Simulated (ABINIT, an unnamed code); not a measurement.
CaC2 (I4/mmm), treated twice.

```xyz
3
Lattice="-1.9343 1.9343 3.2021 1.9343 -1.9343 3.2021 1.9343 1.9343 -3.2021" Properties=species:S:1:pos:R:3 pbc="T T T"
Ca    0.0000    0.0000    0.0000
C     0.0000    0.0000    3.8290
C     0.0000    0.0000    2.5752
```

The cell and positions are those that the Materials Project relaxed with its own functionals (PBE, PBE+U or r2SCAN), kept fixed.

The first (ABINIT, G0W0 on PBEsol, norm-conserving files, 4×4×4 mesh, 53 bands, screening to 114.3 eV, Godby-Needs plasmon pole) moved the gap on the mesh from 1.21 eV to 2.98 eV.

What gap does the second give (ABINIT, G0W0 on PBEsol, norm-conserving files, 4×4×4 mesh, 53 bands, screening to 114.3 eV, contour deformation)?

2.93 eV, that is −0.04 eV from the first. These two treatments agree here; that need not hold for other pole counts or grids.

In the G0W0 run levels were corrected at 3 k points alone, so a gap called «on the mesh» is the least over those, and an edge elsewhere would be missed.

The 4×4×4 mesh is coarse for this cell, which bears on the long-range parts of exchange and screening.

Measured cost of this study's runs, whether or not they are used above (ABINIT, PBEsol, CaC2, 3 atoms, cutoff 37 Ha), all on 4 MPI ranks of Arm Neoverse V2, shared host:

| run | k-mesh | bands | screening cutoff | frequencies | wall time |
| --- | --- | --- | --- | --- | --- |
| SCF | 8×8×8 | – | – | – | 26 s |
| states at fixed density | 4×4×4 | 125 | – | – | 1.7 min |
| screening | 4×4×4 | 53 | 4.2 Ha | plasmon pole | 56 s |
| G0W0 self-energy | 4×4×4 | 53 | 4.2 Ha | plasmon pole | 13 s |
| screening | 4×4×4 | 53 | 4.2 Ha | – | 64 s |
| G0W0 self-energy | 4×4×4 | 53 | 4.2 Ha | contour deformation | 13 s |

Each time is that of one step. Some steps read the files of earlier runs, which need not all be listed here.

[Paths, hosts, dates, memory and timing lines, banners, echoed tables and standing remarks are left out of the program output.]

[Logs are printed without paths, hosts, clocks, repeated set-up lines and the standing remarks that a program may print on its own settings, such as how far it seeks lower states.]

[Runs of the session that timed out or met a known fault of the program may be left out.]

[Hosts, paths, dates, database ids (printed as entryN), source tags and the programs' standing remarks are cut or masked in the printed files.]

[G0W0 gaps are taken among the corrected bands and points alone; a level outside them can change the order at an edge.]

[Where the unnamed code stands beside ABINIT at settings called matched, ABINIT's density can come from a denser mesh and the files from another edition; pairs whose starting gaps differed by over 0.03 eV were left out, so agreement reads better than it is.]
